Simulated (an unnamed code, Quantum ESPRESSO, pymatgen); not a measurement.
# Ba2MnMoO6: relaxed cells against the measured structure

A determination of Ba2MnMoO6 (Zeitschrift fuer Naturforschung, Teil B. Anorganische Chemie, Organische Chemie 58 571 2003; from the Crystallography Open Database) has the symmetry Fm-3m by its coordinates and, in the standard setting, a = 8.1817 Å; the temperature isn't stated. Of 1 other database entry left by a screen for date, conditions and known doubts (one for each paper, copies merged, outliers from papers on other subjects dropped), 1 agrees within 0.3 % on the edges; its volume differs by -0.5 %. The runs start from another database entry of the same phase, one of these (a = 8.1680 Å). The calculations give a static lattice, without the thermal and zero-point expansion that the measured cell holds, so a cell somewhat smaller than measured can be the better one. The base settings aren't converged: a denser mesh moves the PBEsol volume by -0.4 %. How near does each level of theory come, and at what cost?

Program: the unnamed code. Level of theory: plane-wave DFT, scalar-relativistic, without spin-orbit coupling; levels PBEsol, LDA, PBEsol+U, r2SCAN, r2SCAN+rVV10 and PBEsol-D3(BJ), program as each step says. Results are calculated unless marked as measured.

Most raw output is cut from this account.

## (1) Starting point

Symmetry: Fm-3m, No. 225, cubic system. The conventional cell has a = 8.168 Å, b = 8.168 Å, c = 8.168 Å, α = 90.00°, β = 90.00°, γ = 90.00°. Nearest to Ba lie 12 O at 2.89 Å. Nearest to Mn lie 6 O at 2.16 Å. Nearest to Mo lie 6 O at 1.93 Å. Nearest to O lie 1 Mo at 1.93 Å and 1 Mn at 2.16 Å and 4 Ba at 2.89 Å. Farther neighbours and most contacts between anions are not listed.

## (2) PBEsol, the base run

PBEsol is the base level; it sets the cell against which the other runs are read. The cutoff is 420 eV.

File input.yaml:

```yaml
crystal:
  lattice:
    - [0.0, 4.084, 4.084]
    - [4.084, 0.0, 4.084]
    - [4.084, 4.084, 0.0]
  atoms:
    - { symbol: Ba, position: [0.25, 0.25, 0.25] }
    - { symbol: Ba, position: [0.75, 0.75, 0.75] }
    - { symbol: Mn, position: [0.0, 0.0, 0.0], spin: 4.0 }
    - { symbol: Mo, position: [0.5, 0.5, 0.5], spin: 1.0 }
    - { symbol: O, position: [0.7357, 0.2643, 0.2643] }
    - { symbol: O, position: [0.2643, 0.7357, 0.2643] }
    - { symbol: O, position: [0.2643, 0.7357, 0.7357] }
    - { symbol: O, position: [0.7357, 0.2643, 0.7357] }
    - { symbol: O, position: [0.2643, 0.2643, 0.7357] }
    - { symbol: O, position: [0.7357, 0.7357, 0.2643] }
magnetization:
  spin_polarized: true
kpoints:
  mp_grid: { grid: [6, 6, 6] }
scf:
  occupations: { method: fermi_dirac, width: 0.05 }
hamiltonian:
  xc: pbesol
  pseudopotentials: { kind: paw, paw: { folder: soft_1 }, xc_functional: pbe }
relax:
  f_tol: 0.01
  max_steps: 60
  cell: { stress_tol: 0.02 }
output:
  forces: true
  stress: true
  write_density: true
  write_potential: true
  elf: true
  volumetric_format: npy
```

The run is started by

```sh
dft run input.yaml --threads 4 --pin off --max-ram 16384MiB --backend cpu --events-out ev --progress --plain --runs-dir out
```

Run time: 57 s. Hardware: 4 threads of Arm Neoverse V1, shared host; peak memory 0.68 GiB; 3.5 min of CPU time.

The PAW files were generated with PBE; the program regenerates their frozen core and local potential for this functional.

The steps of the relaxation:

```tsv
step	energy less that of the first step (eV)	largest force component (eV/Å)	pressure (GPa)	volume (Å³)
1	0.0000	0.4402	-2.64	136.23
2	-0.0956	0.4760	-0.18	132.29
3	-0.1846	0.3343	0.78	128.17
4	-0.1993	0.1610	0.43	125.66
5	-0.2055	0.0362	-0.31	127.35
6	-0.2063	0.0168	0.15	127.12
7	-0.2062	0.0000	0.00	127.19
8*	-0.1882	0.0013	-0.19	127.19
9	-0.1890	0.0005	0.00	126.97
10*	-0.1884	0.0006	0.00	126.97
```

Relaxation steps marked * repeat the geometry before them on a plane-wave basis chosen anew for their cell, so energy and pressure can jump there.

Forces are held to the 48 operations that the run works with; a distortion that breaks them can't arise in this run.

```tsv
conventional cell, symmetrised	before	after	change
a (Å)	8.168	7.978	-2.3 %
b (Å)	8.168	7.978	-2.3 %
c (Å)	8.168	7.978	-2.3 %
volume (Å³/atom)	13.62	12.70	-6.8 %
```

The atoms that moved most (Å, as changes of fractional coordinates times the final cell):

```tsv
atom	dx	dy	dz	length
O6	0.000	-0.076	0.000	0.076
O9	0.000	0.000	-0.076	0.076
O10	0.000	0.000	0.076	0.076
O5	-0.076	0.000	0.000	0.076
O8	0.000	0.076	0.000	0.076
O7	0.076	0.000	0.000	0.076
```

The relaxed structure:

```
Ba Mn Mo O
1.0
     0.00000    3.98920    3.98920
     3.98920    0.00000    3.98920
     3.98920    3.98920    0.00000
Ba Mn Mo O
2 1 1 6
Cartesian
  1.9946 1.9946 1.9946
  5.9838 5.9838 5.9838
  0.0000 0.0000 0.0000
  3.9892 3.9892 3.9892
  2.0327 3.9892 3.9892
  3.9892 2.0327 3.9892
  5.9457 3.9892 3.9892
  3.9892 5.9457 3.9892
  3.9892 3.9892 2.0327
  3.9892 3.9892 5.9457
```

Conventional cell: a = 7.9784 Å (-2.48 %); volume 12.697 Å³ an atom; total moment 3.28 μB a primitive cell.

PBEsol: volume error -7.3 %. Part of it may come from the ferromagnetic order that the start imposes.

Spin density in the ac plane of the conventional cell at fractional y = 0.000, with atoms of Mn and Mo and O within 0.2 Å of it.

Ten even steps from '0' (-0.1 e/Å³) to '9' (6.0 e/Å³), each cell a mean:
```
7200000000000000000015
1000000000000000000001
0000000000000000000000
0000000000000000000000
0000000000000000000000
0000000000000000000000
0000000000000000000000
0000000000000000000000
0000000000000000000000
0000000000231000000000
0000000001793000000000
0000000001572000000000
0000000000110000000000
0000000000000000000000
0000000000000000000000
0000000000000000000000
0000000000000000000000
0000000000000000000000
0000000000000000000000
0000000000000000000000
3100000000000000000002
9300000000000000000017
```
Columns run along a (8.0 Å), rows up along c (8.0 Å), edges of the conventional cell, whose origin can differ from the input's. Atoms in or near the plane, at fractional coordinates: Mn at (0.00, 0.00), Mn at (0.50, 0.50), Mo at (0.50, 0.00), Mo at (0.00, 0.50), O at (0.25, 0.00), O at (0.75, 0.50), O at (0.75, 0.00), O at (0.25, 0.50), O at (0.00, 0.25), O at (0.50, 0.75), O at (0.50, 0.25), O at (0.00, 0.75).

Valence density in the ac plane of the conventional cell at fractional y = 0.000, with atoms of Mn and Mo and O within 0.2 Å of it. It is the smooth field of the valence electrons, not physical close to the nuclei.

Ten steps, logarithmic in the rise over the least value, from '_' (0 e/Å³) to '@' (24 e/Å³), each cell a mean:
```
@@##--::++****==--++####**==--++##**--::++%%
++==....--====::::--++++==::::--==--::..::++
::....__..........::----::..........____..::
==--..__________..::====--..____________::--
**++::__________..==**##++::__________..--**
##++::__________..==**##++::__________..==##
**==::__________..--++++==::__________..--++
--::..____________..::--::..__________..::--
==--....::::::......----::....::::::....::==
**++--::==++++--..==####++::::==++++--::==**
##**==--**##**==::++@@@@##----++####==--++##
##**==--++##**--::++%%@@##--::++****==--++##
++==::::--==--::..::++++==....--====::::--++
--::..........____..::::....__..........::--
==--..____________::--==--..__________..::==
##++::__________..--****++::__________..==**
##++::__________..==####++::__________..==**
++==::__________..--++**==::__________..--++
--::..__________..::----::..____________..::
--::....::::::....::====--....::::::......--
##++::::==++++--::==****++--::==++++--..==##
@@##----++####==--++####**==--**##**==::++@@
```
Columns run along a (8.0 Å), rows up along c (8.0 Å), edges of the conventional cell, whose origin can differ from the input's. Atoms in or near the plane, at fractional coordinates: Mn at (0.00, 0.00), Mn at (0.50, 0.50), Mo at (0.50, 0.00), Mo at (0.00, 0.50), O at (0.25, 0.00), O at (0.75, 0.50), O at (0.75, 0.00), O at (0.25, 0.50), O at (0.00, 0.25), O at (0.50, 0.75), O at (0.50, 0.25), O at (0.00, 0.75).

## (3) LDA

LDA binds too strongly as a rule, so it should give a small cell.

input.yaml, as its differences from that of step 2:

```diff
@@ -23,3 +23,3 @@
 hamiltonian:
-  xc: pbesol
+  xc: lda
   pseudopotentials: { kind: paw, paw: { folder: soft_1 }, xc_functional: pbe }
@@ -32,5 +32 @@
   stress: true
-  write_density: true
-  write_potential: true
-  elf: true
-  volumetric_format: npy
```

Elapsed: 64 s, on 4 threads; peak memory 0.64 GiB.

Conventional cell: a = 7.7928 Å (-4.75 %); volume 11.831 Å³ an atom; total moment 1.22 μB a primitive cell.

LDA: volume error -13.6 %, against -7.3 % for PBEsol; the edges move by 2.33 % at most. The moment changes too, from 3.28 to 1.22 μB, and moment and volume are coupled.

## (4) PBEsol, fixed cell

Holding the starting cell shows how hard the functional pushes on it, and relaxing the atoms shows whether the given positions are at rest.

input.yaml, as its differences from that of step 3:

```diff
@@ -23,3 +23,3 @@
 hamiltonian:
-  xc: lda
+  xc: pbesol
   pseudopotentials: { kind: paw, paw: { folder: soft_1 }, xc_functional: pbe }
@@ -28,3 +28,2 @@
   max_steps: 60
-  cell: { stress_tol: 0.02 }
 output:
```

Run time: 19 s. Hardware: 4 threads; peak memory 0.67 GiB.

Fixed cell: the pressure is -4.7 GPa, so this level wants a smaller cell; atoms move by 0.021 Å at most.

## (5) PBEsol+U (Mn 3.9 eV)

A Hubbard U localises the open shell, which usually raises moments and volume.

input.yaml, as its differences from that of step 4:

```diff
@@ -25,2 +25,5 @@
   pseudopotentials: { kind: paw, paw: { folder: soft_1 }, xc_functional: pbe }
+  hubbard:
+    sites: [{ species: Mn, l: d, u_eff: 3.9 }]
+    projectors: ortho-atomic
 relax:
@@ -28,2 +31,3 @@
   max_steps: 60
+  cell: { stress_tol: 0.02 }
 output:
```

Elapsed: 34 s, on 4 threads; peak memory 0.73 GiB.

Conventional cell: a = 8.1602 Å (-0.26 %); volume 13.585 Å³ an atom; total moment 5.00 μB a primitive cell.

PBEsol+U (Mn 3.9 eV): volume error -0.8 %, against -7.3 % for PBEsol; the edges move by 2.28 % at most. The moment changes too, from 3.28 to 5.00 μB, and moment and volume are coupled.

## (6) r2SCAN

One rung up, r2SCAN tells covalent, metallic and weak bonds apart. The cutoff is 500 eV.

input.yaml, as its differences from that of step 5:

```diff
@@ -23,7 +23,4 @@
 hamiltonian:
-  xc: pbesol
-  pseudopotentials: { kind: paw, paw: { folder: soft_1 }, xc_functional: pbe }
-  hubbard:
-    sites: [{ species: Mn, l: d, u_eff: 3.9 }]
-    projectors: ortho-atomic
+  xc: r2scan
+  pseudopotentials: { kind: paw, paw: { folder: soft_1 } }
 relax:
```

Elapsed: 45 s, on 4 threads; peak memory 1.1 GiB.

The PAW files were generated with PBE; the program regenerates their frozen core for this functional.

Conventional cell: a = 8.1839 Å (+0.03 %); volume 13.703 Å³ an atom; total moment 4.99 μB a primitive cell.

r2SCAN: volume error +0.1 %, against -7.3 % for PBEsol; the edges move by 2.58 % at most. The moment changes too, from 3.28 to 4.99 μB, and moment and volume are coupled.

## (7) PBEsol (QE, GBRV)

PBEsol is run once more in Quantum ESPRESSO, as an independent check.

File pw.in:

```
&control
  calculation = 'vc-relax'
  pseudo_dir = './'
  outdir = './tmp'
  disk_io = 'none'
  tstress = .true.
  tprnfor = .true.
  forc_conv_thr = 3.89e-04
  etot_conv_thr = 1.0e-4
  nstep = 60
/
&system
  ibrav = 0
  nat = 10
  ntyp = 4
  ecutwfc = 40
  ecutrho = 240
  occupations = 'smearing'
  smearing = 'fd'
  degauss = 0.00367
  nspin = 2
  starting_magnetization(2) = 0.60
  starting_magnetization(3) = 0.40
/
&electrons
  conv_thr = 5.0e-08
  mixing_beta = 0.4
  electron_maxstep = 120
/
&ions
/
&cell
  press_conv_thr = 0.15
/
ATOMIC_SPECIES
  Ba 137.327 ba_pbesol_v1.uspp.F.UPF
  Mn 54.938 mn_pbesol_v1.5.uspp.F.UPF
  Mo 95.950 mo_pbesol_v1.uspp.F.UPF
  O 15.999 o_pbesol_v1.2.uspp.F.UPF
CELL_PARAMETERS angstrom
  0.00000000 4.08400000 4.08400000
  4.08400000 0.00000000 4.08400000
  4.08400000 4.08400000 0.00000000
ATOMIC_POSITIONS crystal
  Ba 0.25000000 0.25000000 0.25000000
  Ba 0.75000000 0.75000000 0.75000000
  Mn 0.00000000 0.00000000 0.00000000
  Mo 0.50000000 0.50000000 0.50000000
  O 0.73570000 0.26430000 0.26430000
  O 0.26430000 0.73570000 0.26430000
  O 0.26430000 0.73570000 0.73570000
  O 0.73570000 0.26430000 0.73570000
  O 0.26430000 0.26430000 0.73570000
  O 0.73570000 0.73570000 0.26430000
K_POINTS automatic
  6 6 6 0 0 0
```

The run is started by

```sh
OMP_NUM_THREADS=1 mpirun -n 4 pw.x -nk 4 -in pw.in > pw.x.log
```

Conventional cell: a = 8.0106 Å (-2.09 %); volume 12.851 Å³ an atom; total moment 3.51 μB a primitive cell.

PBEsol (QE, GBRV): volume error -6.1 %, against -7.3 % for PBEsol; the edges move by 0.40 % at most; the session doesn't test why, and the cutoff of that run wasn't checked.

## (8) r2SCAN+rVV10

Semilocal functionals miss long-range dispersion, so an attractive term is added, which should shrink the cell. rVV10 is a nonlocal functional of the density, not a sum over atom pairs. The cutoff is 500 eV.

input.yaml, as its differences from that of step 6:

```diff
@@ -25,2 +25,3 @@
   pseudopotentials: { kind: paw, paw: { folder: soft_1 } }
+  dispersion: rvv10
 relax:
```

The run is started by

```sh
dft run input.yaml --threads 4 --pin off --max-ram 16384MiB --backend cpu --events-out ev --progress --plain --runs-dir out
```

Run time: 67 s. Hardware: 4 threads; peak memory 1.3 GiB.

Conventional cell: a = 8.1511 Å (-0.37 %); volume 13.539 Å³ an atom; total moment 4.98 μB a primitive cell.

r2SCAN+rVV10: volume error -1.1 %, against +0.1 % for r2SCAN; the edges move by 0.40 % at most.

## (9) PBEsol-D3(BJ)

A dispersion term is added to PBEsol, to see how much it pulls the cell in.

input.yaml, as its differences from that of step 8:

```diff
@@ -23,5 +23,5 @@
 hamiltonian:
-  xc: r2scan
-  pseudopotentials: { kind: paw, paw: { folder: soft_1 } }
-  dispersion: rvv10
+  xc: pbesol
+  pseudopotentials: { kind: paw, paw: { folder: soft_1 }, xc_functional: pbe }
+  dispersion: d3bj
 relax:
```

The job ended after 63 s (4 threads; peak memory 0.68 GiB).

Conventional cell: a = 7.8639 Å (-3.88 %); volume 12.158 Å³ an atom; total moment 2.18 μB a primitive cell.

PBEsol-D3(BJ): volume error -11.2 %, against -7.3 % for PBEsol; the edges move by 1.44 % at most. The moment changes too, from 3.28 to 2.18 μB, and moment and volume are coupled.

## (10) All runs together

```tsv
run	Δa (%)	ΔV (%)	largest atom shift from the start (Å)	wall time
PBEsol	-2.48	-7.3	0.076	57 s
LDA	-4.75	-13.6	0.125	64 s
PBEsol+U (Mn 3.9 eV)	-0.26	-0.8	0.004	34 s
r2SCAN	+0.03	+0.1	0.001	45 s
PBEsol (QE, GBRV)	-2.09	-6.1	0.066	-
r2SCAN+rVV10	-0.37	-1.1	0.004	67 s
PBEsol-D3(BJ)	-3.88	-11.2	0.110	63 s
```

Shifts are changes of fractional coordinates times the final cell. The unnamed code times are on 4 threads of Arm Neoverse V1, shared host.

## (11) Outcome

```json
{
  "measured volume": "13.692 Å³ an atom",
  "range over the levels shown, base settings": "-13.6 to +0.1 %",
  "a, r2SCAN": "8.1839 Å (measured 8.1817 Å)"
}
```

Among the levels shown here at base settings, second runs of a level in another program or with other potentials apart, nearest the measured volume is r2SCAN (+0.1 %) and furthest LDA (-13.6 %). Thermal and zero-point motion add to the measured volume, from a few tenths of a percent in stiff or open networks to a few percent in soft salts, soft metals and crystals of the lightest elements, and a static lattice lacks it, so the fair target lies somewhat below the measured value, by an amount that wasn't calculated. The other entries differ from the reference by up to 0.5 % in volume. The order among levels that lie close together is therefore not settled, and convergence was looked at for the base level at most. PBEsol adds 6.3 points of volume to LDA, and both lie below the measurement. Dispersion changes the volume by -1.2 points in r2SCAN+rVV10 and -3.9 points in PBEsol-D3(BJ). PBEsol (QE, GBRV) lands +1.1 points from the PBEsol run in the unnamed code; the session doesn't test why, and the cutoff of that run wasn't checked. The U moves the volume by +6.5 points, the total moment from 3.28 to 5.00 μB and the absolute one from 4.12 to 5.01 μB; what a given U does depends on the projectors. All magnetic runs start ferromagnetic and no other order was tried. Where the real compound is an antiferromagnet or a paramagnet, as most 3d oxides, halides and chalcogenides are, the errors mix the functional with the wrong order and are no fair test of it. The runs end metallic in PBEsol, LDA and PBEsol-D3(BJ) and with a gap in PBEsol+U (Mn 3.9 eV), r2SCAN and r2SCAN+rVV10, so part of the spread is a change of electronic state. A further PBEsol run with a denser mesh moved an edge by 0.12 % and the volume by -0.4 %, so the base settings aren't converged to better than that, and agreement or rank within it isn't safe. The base run ends metallic, which semilocal functionals often give for oxides and halides that have a gap; the true state of Ba2MnMoO6 wasn't checked here. Among the unnamed-code levels shown, wall times run from 34 s (PBEsol+U (Mn 3.9 eV)) to 67 s (r2SCAN+rVV10); they depend on the number of relaxation steps and on a shared host as well as on the functional. The series held 17 more runs that this account leaves out, of which 7 used unsound settings on purpose. A further level at base settings is among them, so «nearest», «furthest» and the ranges hold for the levels shown alone.

[Logs are printed without paths, hosts, clocks, repeated set-up lines and the standing remarks that a program may print on its own settings, such as how far it seeks lower states.]

[Hosts, paths, dates, database ids (printed as entryN), source tags and the programs' standing remarks are cut or masked in the printed files.]

[Quantum ESPRESSO's closing line is left out.]

[This study's Quantum ESPRESSO runs used version 7.5.]
